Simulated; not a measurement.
Related calculations, starting from Ga2S3 (Cc).

It takes space group Cc (No. 9, monoclinic). Conventional cell: a = 11.107 Å, b = 6.395 Å, c = 7.021 Å, α = 90.00°, β = 121.17°, γ = 90.00°. Nearest to Ga lie 4 S at 2.19 to 2.33 Å. Nearest to Ga lie 4 S at 2.20 to 2.32 Å. Nearest to S lie 2 Ga at 2.19 to 2.20 Å. Nearest to S lie 3 Ga at 2.31 to 2.32 Å. S has 3 Ga at 2.31 to 2.33 Å nearest. Farther neighbours and most contacts between anions are not listed.

```xyz
10
Lattice="5.5535 -3.1975 0.0000 5.5535 3.1975 0.0000 -3.6339 0.0000 6.0074" Properties=species:S:1:pos:R:3 pbc="T T T"
Ga    5.5668   -0.6245    0.7516
Ga    3.7498    0.6245    3.7554
Ga    1.8042   -0.4345    0.6944
Ga   -0.0127    0.4345    3.6981
S     1.9229   -2.6469    5.9101
S     3.7399    2.6469    2.9064
S     1.9353   -0.5915    3.0031
S     0.1184    0.5915    6.0068
S     7.4567    0.5372    0.0505
S     5.6397   -0.5372    3.0542
```

The cell and positions come from the Crystallography Open Database and are kept as given unless a step says otherwise.

Gaps on one mesh (2×2×2 mesh, 890 empty bands, screening to 150 eV, PAW set soft_1 files) as the start is changed. Program: an electronic-structure code.

| run | U (eV) | start gap (eV) | G0W0 gap (eV) |
| --- | --- | --- | --- |
| LDA | 0 | 1.662 | 2.983 |
| LDA+U(Ga-d,2) | 2 | 1.666 | 2.988 |
| LDA+U(Ga-d,5) | 5 | 1.671 | 2.995 |

**Question.** Fit the last column against U by a straight line and predict the withheld run, LDA+U(Ga-d,3) (U = 3). How good is the prediction?

Least squares: the means are x = 2.333 and y = 2.989 eV; Σ(x − x̄)(y − ȳ) = 0.03207 and Σ(x − x̄)² = 12.67, so the slope is 0.002532.

G0W0: 2.983 +0.00253 x eV, with an r.m.s. residual of 0.000 eV. It predicts 2.990 eV; the run gave 2.990 eV, a miss of +0.000 eV, 0 % of the range of the series. The prediction is good.

The slopes are 0.002 (start) and 0.003 (G0W0) eV per unit.

Limits: not at the basis limit; no spin-orbit coupling; coarse k mesh.

Wall times in the study that this comes from, which may hold more runs than are used here (G0W0, Ga2S3, 10 atoms, k-mesh 2×2×2, cutoff 420 eV, 890 empty bands, screening cutoff 150 eV, contour deformation), all on 1 × NVIDIA H100 80GB HBM3 (shared by up to 6 runs) with 3 threads of AMD EPYC 7R13 (Zen 3), shared host:

| level | runs | wall time |
| --- | --- | --- |
| LDA | 1 | 19 s |
| LDA+U | 3 | 30 to 37 s each |

[Paths, hosts, dates, memory and timing lines, banners, echoed tables and standing remarks are left out of the program output.]

[Logs are printed without paths, hosts, clocks, repeated set-up lines and the standing remarks that a program may print on its own settings, such as how far it seeks lower states.]

[Runs of the session that timed out or met a known fault of the program may be left out.]

[Cells called generated may have been cut or substituted from an entry of the Crystallography Open Database or the Materials Project.]

[Hosts, paths, dates, database ids (printed as entryN), source tags and the programs' standing remarks are cut or masked in the printed files.]
